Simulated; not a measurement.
# Zr_Y (+1) in a 36-atom cell of YOF (R-3m), part 2 of 3

How does the lattice of YOF (R-3m) respond to Zr_Y at charge +1, and which states lie at the filling edge? The model is a cell of 36 host atoms with 1 Y taken out and 1 Zr put in.

Plane-wave PAW DFT, PBEsol and LDA; relaxation and single points of a defect supercell at fixed charge in a uniform background.

So far: Starting point; Relaxation, PBEsol.

## 2. Relaxation, PBEsol (continued)

Level of this step: plane-wave PAW DFT, PBEsol; relaxation of all atoms of a defect supercell at fixed charge in a uniform background.

The steps of the relaxation:

```csv
step,energy less that of the first step (eV),largest force component (eV/Å)
1,0.0000,2.1801
2,-0.9261,0.9311
3,-1.1919,0.3376
4,-1.2100,0.0896
5,-1.2144,0.0646
6,-1.2160,0.0443
7,-1.2173,0.0226
8,-1.2174,0.0046
```

The atoms that moved most (Å, from the sites as typed, ahead of the random displacement, the mean shift of all atoms taken out):

```csv
atom,dx,dy,dz,length
O22,-0.143,-0.079,0.038,0.168
O28,0.143,-0.070,0.021,0.161
O10,0.001,0.155,0.026,0.157
Zr25,0.001,-0.006,-0.132,0.132
F29,0.044,0.023,-0.080,0.094
F30,-0.005,-0.001,-0.075,0.075
F35,-0.038,-0.024,-0.034,0.056
O9,-0.036,-0.011,0.040,0.055
```

The relaxed structure:

```xyz
36
Lattice="-3.7742 6.5371 0.0000 -11.3226 0.0000 0.0000 -1.8871 1.0895 6.2730" Properties=species:S:1:pos:R:3 pbc="T T T"
Y    -1.8978    1.0984    1.4171
Y    -5.6664    3.2763    4.8731
O    -3.7692    2.1554    5.4456
O    -3.7740    2.1857    0.8539
F    -5.6796    3.2685    2.4446
F    -1.8779    1.0996    3.8362
Y    -5.6330    1.1201    1.4259
Y    -9.4292    3.2638    4.8223
O    -7.5837    2.1739    5.4612
O    -7.5465    2.3398    0.8734
F    -9.4153    3.2869    2.4347
F    -5.6745    1.0887    3.8422
Y    -9.4496    1.0986    1.4033
Y   -13.2071    3.2748    4.8801
O   -11.2860    2.1956    5.4323
O   -11.3276    2.1840    0.8548
F   -13.2115    3.2738    2.4514
F    -9.4235    1.0789    3.7930
Y    -3.7747    4.3542    1.4250
Y    -7.5337    6.5457    4.8320
O    -5.6913    5.4624    5.4500
O    -5.8034    5.3744    0.8855
F    -7.5615    6.5350    2.4505
F    -3.7790    4.3607    3.8585
Zr   -7.5472    4.3575    1.2699
Y   -11.3324    6.5498    4.8450
O    -9.4252    5.4447    5.4609
O    -9.2918    5.3835    0.8677
F   -11.2777    6.5661    2.3670
F    -7.5526    4.3626    3.7470
Y   -11.3248    4.3510    1.4111
Y   -15.1012    6.5392    4.8858
O   -13.1840    5.4738    5.4463
O   -13.2167    5.4505    0.8564
F   -15.1344    6.5189    2.4134
F   -11.3031    4.3985    3.8165
```

The largest force component ends at 0.0046 eV/Å, within the tolerance of 0.02 eV/Å. The energy fell by 1.22 eV, counted from the randomly displaced start.

Neighbours of Zr25 at the end:

```csv
atom,distance (Å)
O22,2.055
O10,2.056
O28,2.063
O27,2.082
F11,2.448
F5,2.460
F23,2.477
F30,2.477
```

## 3. Single point

This run also reports how far each state near the gap is spread.

File qp1.point/input.yaml:

```yaml
crystal:
  checkpoint: "../qp1.relax.run"
  host: checkpoint
total_charge: 1
basis:
  ecutwfc: 420
  xc_grid: 2
hamiltonian:
  xc: pbesol
kpoints:
  mp_grid: { grid: [1, 1, 1], shift: [0.25, 0.25, 0.25] }
scf:
  occupations: { method: fixed }
  max_iter: 100
output:
  forces: true
  eigenvalues: true
  charged_corrections:
    epsilon: [3.57, 3.57, 3.31]
    static_epsilon: [13.25, 13.25, 12.58]
    defect_position: [0.629214, 0.419476, 0.224714]
  eigenstates: { localisation: true }
  populations: true
  band_densities: [{ bands: [v1, v1] }, { bands: [c1, c1] }]
  write_density: true
  write_potential: true
  volumetric_format: npy
checkpoint:
  read: "../qp1.relax.run"
  write: "../qp1.point.run"
  compress: false
  write_wavefunctions: false
  write_every: 100000
```

Started as:

```console
$ dft run input.yaml --threads 2 --pin off --max-ram 3768MiB --backend cpu --events-out ev --progress --plain --runs-dir out
```

Numbers of over 12 decimals in the logs are rounded to 6 here.

Log:

```text
[...]
crystal.checkpoint: the structure is that of <dir>, a `relax` run, at its step 8: its result, under pbesol at a charge of 1 e; 36 atoms read, 0 with a starting moment; crystal.structure_sha256 for this input is
[...]
Crystal: 36 atoms, lattice volume = 464.305 Å³
Basis set: ecut = 420 eV, 9063 PW (Γ), exchange–correlation on 108×160×90 points (8 copies of the dense FFT grid, shifted against one another)
Bands: 180, of which v1, the nominal top of the filled ones, is band 144 counted from 1 (143 counted from 0)
Symmetry: 1 space group operations
[...]
k-points: 1
[...]
Stability of the state it starts from, as read at its close in the unpolarized treatment: not read negative (Ritz values of 1 − χ₀K, real part plus size of imaginary part, from 1.1 to 1.6, by its mixing steps under no symmetry)
[...]
SCF iter   1: F=—  HF=-62297.747528 eV  |F-HF|=—  |Δ(HF+E_count)|=         —  Δρ=2.44e-6  dr2=2.28e-8  ethr=2.50e-11  ⟨swp⟩=3.0  Hψ=443  notcnv=0
[...]
SCF iter   2: F=-62297.747528 eV  HF=-62297.747528 eV  |F-HF|=3.97e-9  |Δ(HF+E_count)|=   3.83e-9  Δρ=1.25e-6  dr2=7.51e-9  ethr=7.90e-12  ⟨swp⟩=7.0  Hψ=912  notcnv=0
SCF 1 converged in 2 iterations: F = -62297.747528 eV  dr2 = 7.51e-9
[...]
SCF converged after 2 iterations
Free energy (F): -62297.747528 eV
[...]
Internal energy: -62297.747528 eV  (E = F + TS)
E sigma→0 (E₀):  -62297.747528 eV
Fermi energy:    8.224273 eV
[...]
--- Forces (eV/Å), atoms counted from 1 ---
  atom   1  Y     -0.00016540     0.00203981     0.00074923
  atom   2  Y      0.00038395    -0.00088521    -0.00069403
  [... 2 atoms left out ...]
  atom   5  F     -0.00079937     0.00052799     0.00125853
  [... 4 atoms left out ...]
  atom  10  O      0.00181672    -0.00105211    -0.00132322
  atom  11  F      0.00034932     0.00093488     0.00068913
  [... 10 atoms left out ...]
  atom  22  O      0.00132519    -0.00101270    -0.00104757
  atom  23  F     -0.00062877    -0.00116413    -0.00069247
  [... 1 atom left out ...]
  atom  25  Zr    -0.00191794     0.00190170     0.00147494
  atom  26  Y      0.00002571    -0.00214602    -0.00114682
  atom  27  O     -0.00136957     0.00072507     0.00459701
  atom  28  O      0.00187812    -0.00068068    -0.00186042
  [... 1 atom left out ...]
  atom  30  F      0.00011898    -0.00236385    -0.00189318
  [... 6 atoms left out ...]
  max |Σ_I F_I| component: 1.97e-5 eV/Å
[...]
F Makov-Payne    = n/a  (the rows are of the electrons' constant alone; dft place-levels tells what screens the charge)
[...]
--- Band table (eV) ---
[...]
--- Löwdin populations: 36 sites ---
  site symbol       q [e]
     0      Y      9.7937
     1      Y      9.7849
  [... 2 atoms left out ...]
     4      F      7.4466
  [... 4 atoms left out ...]
     9      O      6.6331
    10      F      7.4458
  [... 10 atoms left out ...]
    21      O      6.6325
    22      F      7.4439
  [... 1 atom left out ...]
    24     Zr     10.4771
    25      Y      9.7897
    26      O      6.6202
    27      O      6.6341
  [... 1 atom left out ...]
    29      F      7.4596
  [... 6 atoms left out ...]
  spilling = 0.003064 (of n_electrons = 288.000000)
--- Band densities, each state counted as filled ---
  window                                       electrons  max residual (eV)  cut levels
  bands: [v1, v1]                               2.000000             1.9e-9           0
  bands: [c1, c1]                               2.000000             3.9e-5           0
```

Wall time 7.1 s (2 threads of Arm Neoverse V2, shared host); peak memory 0.76 GiB.

From eigenstates.tsv, first k-point; energies on the run's zero. The participation number counts the atoms that a state is spread over, of 36; bands count from 0.

```csv
spin,band,energy (eV),occupation,participation,largest share on,share
both,138,7.933,2.00,13.8,O9,0.12
both,139,7.972,2.00,12.7,O21,0.16
both,140,8.003,2.00,12.9,O21,0.14
both,141,8.025,2.00,9.1,O3,0.21
both,142,8.087,2.00,9.1,O34,0.22
both,143,8.224,2.00,10.7,O34,0.16
both,144,13.163,0.00,5.0,Zr25,0.43
both,145,13.266,0.00,2.8,Zr25,0.58
both,146,13.636,0.00,17.7,Zr25,0.18
both,147,13.857,0.00,25.6,Y7,0.07
both,148,13.942,0.00,23.0,Y2,0.08
```

Under PBEsol at one point at (¼, ¼, ¼), the highest filled state is spread over 11 of 36 atoms, and the lowest empty one, 4.94 eV above it, is spread over 5 of 36 atoms.

Valence electrons by atom (Löwdin), nearest atoms first, with the excess over far atoms of the same element, which can also hold differences between inequivalent host sites (the log counts sites from 0):

```csv
atom,distance from the centre (Å),electrons,excess
Zr25,0.13,10.477,-
O22,2.08,6.632,-0.010
O10,2.09,6.633,-0.009
O28,2.09,6.634,-0.008
O27,2.22,6.620,-0.022
F30,2.34,7.460,0.025
F11,2.39,7.446,0.012
F5,2.40,7.447,0.012
```

Smooth density of the highest filled band in the bc plane at fractional x = 0.629, through the centre, with atoms of Y and O and F and Zr within 0.45 Å of it.

Values in units of 1e-2 Å⁻³, 10 rows by 16 columns, each cell a mean:
```
0.2 2.2 6.2 2.3 0.2 0.0 0.2 1.6 0.7 0.0 0.1 0.6 3.9 3.5 0.3 0.0
0.1 1.4 9.2 5.7 0.5 0.0 0.1 1.8 1.4 0.1 0.0 0.6 6.5 7.7 0.8 0.0
0.0 0.1 0.5 1.0 0.2 0.0 0.0 0.1 0.1 0.0 0.0 0.1 0.6 0.8 0.2 0.0
0.0 0.0 0.0 0.1 0.0 0.0 0.0 0.0 0.0 0.0 0.0 0.1 0.0 0.0 0.0 0.0
0.1 0.0 0.0 0.0 0.0 0.0 0.1 0.0 0.0 0.0 0.1 0.1 0.0 0.0 0.0 0.0
0.0 0.0 0.0 0.0 0.0 0.0 0.0 0.0 0.0 0.0 0.0 0.0 0.0 0.0 0.0 0.0
0.2 0.1 0.1 0.0 0.0 0.0 0.0 0.0 0.0 0.0 0.1 0.1 0.1 0.0 0.0 0.0
0.2 0.3 0.6 0.1 0.3 0.1 0.1 0.2 0.1 0.2 0.2 0.6 0.2 0.1 0.4 0.5
0.3 0.0 0.2 0.1 0.4 0.2 0.0 0.1 0.1 0.3 0.2 0.2 0.1 0.1 0.6 0.8
0.1 0.3 0.2 0.1 0.1 0.1 0.0 0.0 0.0 0.0 0.1 0.1 0.1 0.1 0.1 0.2
```
Columns run along b (11.3 Å), rows up along c (6.6 Å). Atoms in or near the plane, at fractional coordinates: Y at (0.09, 0.23), O at (0.13, 0.87), F at (0.04, 0.62), Zr at (0.42, 0.20), O at (0.46, 0.87), F at (0.38, 0.60), Y at (0.75, 0.22), O at (0.79, 0.87), F at (0.71, 0.61).

Smooth density of the lowest empty band in the bc plane at fractional x = 0.629, through the centre, with atoms of Y and O and F and Zr within 0.45 Å of it.

Values in Å⁻³, 10 rows by 16 columns, each cell a mean:
```
0.00 0.00 0.00 0.00 0.00 0.00 0.00 0.01 0.01 0.00 0.00 0.00 0.00 0.00 0.00 0.00
0.00 0.00 0.01 0.00 0.00 0.00 0.00 0.03 0.02 0.00 0.00 0.00 0.00 0.01 0.00 0.00
0.00 0.00 0.00 0.00 0.00 0.00 0.00 0.00 0.01 0.00 0.00 0.00 0.00 0.00 0.00 0.00
0.00 0.00 0.00 0.00 0.00 0.00 0.00 0.00 0.00 0.00 0.00 0.00 0.00 0.00 0.00 0.00
0.00 0.00 0.00 0.00 0.00 0.00 0.00 0.00 0.00 0.00 0.00 0.00 0.00 0.00 0.00 0.00
0.00 0.00 0.00 0.00 0.01 0.02 0.01 0.01 0.00 0.00 0.00 0.00 0.00 0.00 0.00 0.00
0.00 0.00 0.00 0.00 0.01 0.11 0.08 0.10 0.02 0.00 0.00 0.00 0.00 0.00 0.00 0.00
0.01 0.00 0.01 0.00 0.01 0.10 0.17 0.17 0.03 0.00 0.00 0.00 0.00 0.00 0.00 0.00
0.01 0.00 0.00 0.00 0.00 0.06 0.18 0.20 0.12 0.01 0.00 0.00 0.00 0.00 0.00 0.00
0.00 0.00 0.00 0.00 0.00 0.02 0.05 0.04 0.06 0.02 0.00 0.00 0.00 0.00 0.00 0.00
```
Columns run along b (11.3 Å), rows up along c (6.6 Å). Atoms in or near the plane, at fractional coordinates: Y at (0.09, 0.23), O at (0.13, 0.87), F at (0.04, 0.62), Zr at (0.42, 0.20), O at (0.46, 0.87), F at (0.38, 0.60), Y at (0.75, 0.22), O at (0.79, 0.87), F at (0.71, 0.61).

Valence density in the bc plane at fractional x = 0.629, through the centre, with atoms of Y and O and F and Zr within 0.45 Å of it. It is the smooth field of the valence electrons, not physical close to the nuclei.

Ten even steps from '0' (0.0 e/Å³) to '9' (5.0 e/Å³), each cell a mean:
```
00023200000001331000000013210000
00037620000001574100000026620000
00025620000001375100000014630000
00002210000000122100000001210000
00000000000000000000000000000000
32000000001210000000133100000001
77200000004751000000279300000002
57300000003872000000159510000001
12100000001331000000013200000000
00000000000000000000000000000000
00000000000000000000000000000000
12320000000011000000001321000000
15663000000256410000013664100000
15765100000377741000014766300000
13675200000267761000002676300000
01343100000036641000000244200000
00011000000001210000000011000000
00001000000000110000000001000000
```
Columns run along b (11.3 Å), rows up along c (6.6 Å). Atoms in or near the plane, at fractional coordinates: Y at (0.09, 0.23), O at (0.13, 0.87), F at (0.04, 0.62), Zr at (0.42, 0.20), O at (0.46, 0.87), F at (0.38, 0.60), Y at (0.75, 0.22), O at (0.79, 0.87), F at (0.71, 0.61).

## 4. Single point, LDA

LDA on the same structure is run to see how far the result rests on the functional, though not on the errors that semilocal functionals share.

File qp1.lda/input.yaml:

```yaml
crystal:
  checkpoint: "../qp1.relax.run"
  host: checkpoint
total_charge: 1
basis:
  ecutwfc: 420
  xc_grid: 2
hamiltonian:
  xc: lda
kpoints:
  mp_grid: { grid: [1, 1, 1], shift: [0.25, 0.25, 0.25] }
scf:
  occupations: { method: fermi_dirac, width: 0.01 }
  max_iter: 100
output:
  forces: true
  eigenvalues: true
  charged_corrections:
    epsilon: [3.57, 3.57, 3.31]
    static_epsilon: [13.25, 13.25, 12.58]
    defect_position: [0.629214, 0.419476, 0.224714]
checkpoint:
  write: "../qp1.lda.run"
  compress: false
  write_wavefunctions: false
  write_every: 100000
```

Log:

```text
[...]
Crystal: 36 atoms, lattice volume = 464.305 Å³
Basis set: ecut = 420 eV, 9063 PW (Γ), exchange–correlation on 108×160×90 points (8 copies of the dense FFT grid, shifted against one another)
Bands: 180, of which v1, the nominal top of the filled ones, is band 144 counted from 1 (143 counted from 0)
Symmetry: 1 space group operations
[...]
k-points: 1
[...]
SCF iter   1: F=—  HF=-61557.325360 eV  |F-HF|=—  |Δ(HF+E_count)|=         —  Δρ=1.33e-2  dr2=7.47e-1  ethr=1.77e-3  ⟨swp⟩=5.0  Hψ=666  notcnv=0  defer=22
[...]
SCF iter   3: F=—  HF=-61557.132252 eV  |F-HF|=—  |Δ(HF+E_count)|=   1.33e-2  Δρ=2.07e-3  dr2=9.62e-3  ethr=1.54e-5  ⟨swp⟩=2.0  Hψ=240  notcnv=0  defer=16
[...]
Internal energy: -61557.129297 eV  (E = F + TS)
E sigma→0 (E₀):  -61557.129297 eV
Fermi energy:    10.419602 eV
[...]
--- Forces (eV/Å), atoms counted from 1 ---
  atom   1  Y      0.00201641     0.00991762     0.03918106
  atom   2  Y      0.00957747    -0.00110582    -0.03459895
  [... 2 atoms left out ...]
  atom   5  F     -0.00354909    -0.00419301    -0.01616742
  [... 4 atoms left out ...]
  atom  10  O      0.00239368     0.05033471    -0.00920596
  atom  11  F      0.00432810     0.00269855    -0.00744780
  [... 10 atoms left out ...]
  atom  22  O     -0.04180561    -0.02604565    -0.01030773
  atom  23  F     -0.00300186    -0.00010000    -0.00866141
  [... 1 atom left out ...]
  atom  25  Zr    -0.00251202     0.00089121    -0.00904604
  atom  26  Y     -0.00232681    -0.00441681    -0.03794121
  atom  27  O     -0.00199242     0.00059017     0.06939891
  atom  28  O      0.04506354    -0.02690096    -0.01392753
  [... 1 atom left out ...]
  atom  30  F     -0.00329740    -0.00173600     0.00184979
  [... 6 atoms left out ...]
  max |Σ_I F_I| component: 4.13e-5 eV/Å
[...]
--- Band table (eV) ---
[...]
[key lines of the parts left out:]
SCF converged after 9 iterations
Free energy (F): -61557.129297 eV
```

The job ended after 9.7 s (2 threads; peak memory 0.76 GiB).

Reading the cycles: dr2 is the Hartree energy of the density residual (eV), the measure of convergence; HF is the Harris–Foulkes estimate of the energy, which meets the free energy F at convergence.

Under LDA at one point at (¼, ¼, ¼) the largest force component on this structure is 0.07 eV/Å. Filled and empty levels lie 4.89 eV apart, against 4.94 eV under PBEsol at the same k-points.

(Part 2 of 3 ends here.)

[Logs are printed without paths, hosts, clocks, repeated set-up lines and the standing remarks that a program may print on its own settings, such as how far it seeks lower states.]

[Hosts, paths, dates, database ids (printed as entryN), source tags and the programs' standing remarks are cut or masked in the printed files.]

[A defect's name tells the site on which it was built; relaxed atoms can leave that site.]

[For some hosts the program warned that the k-mesh of the response run may be too coarse for force constants and the static dielectric constant; such warnings are not shown here.]
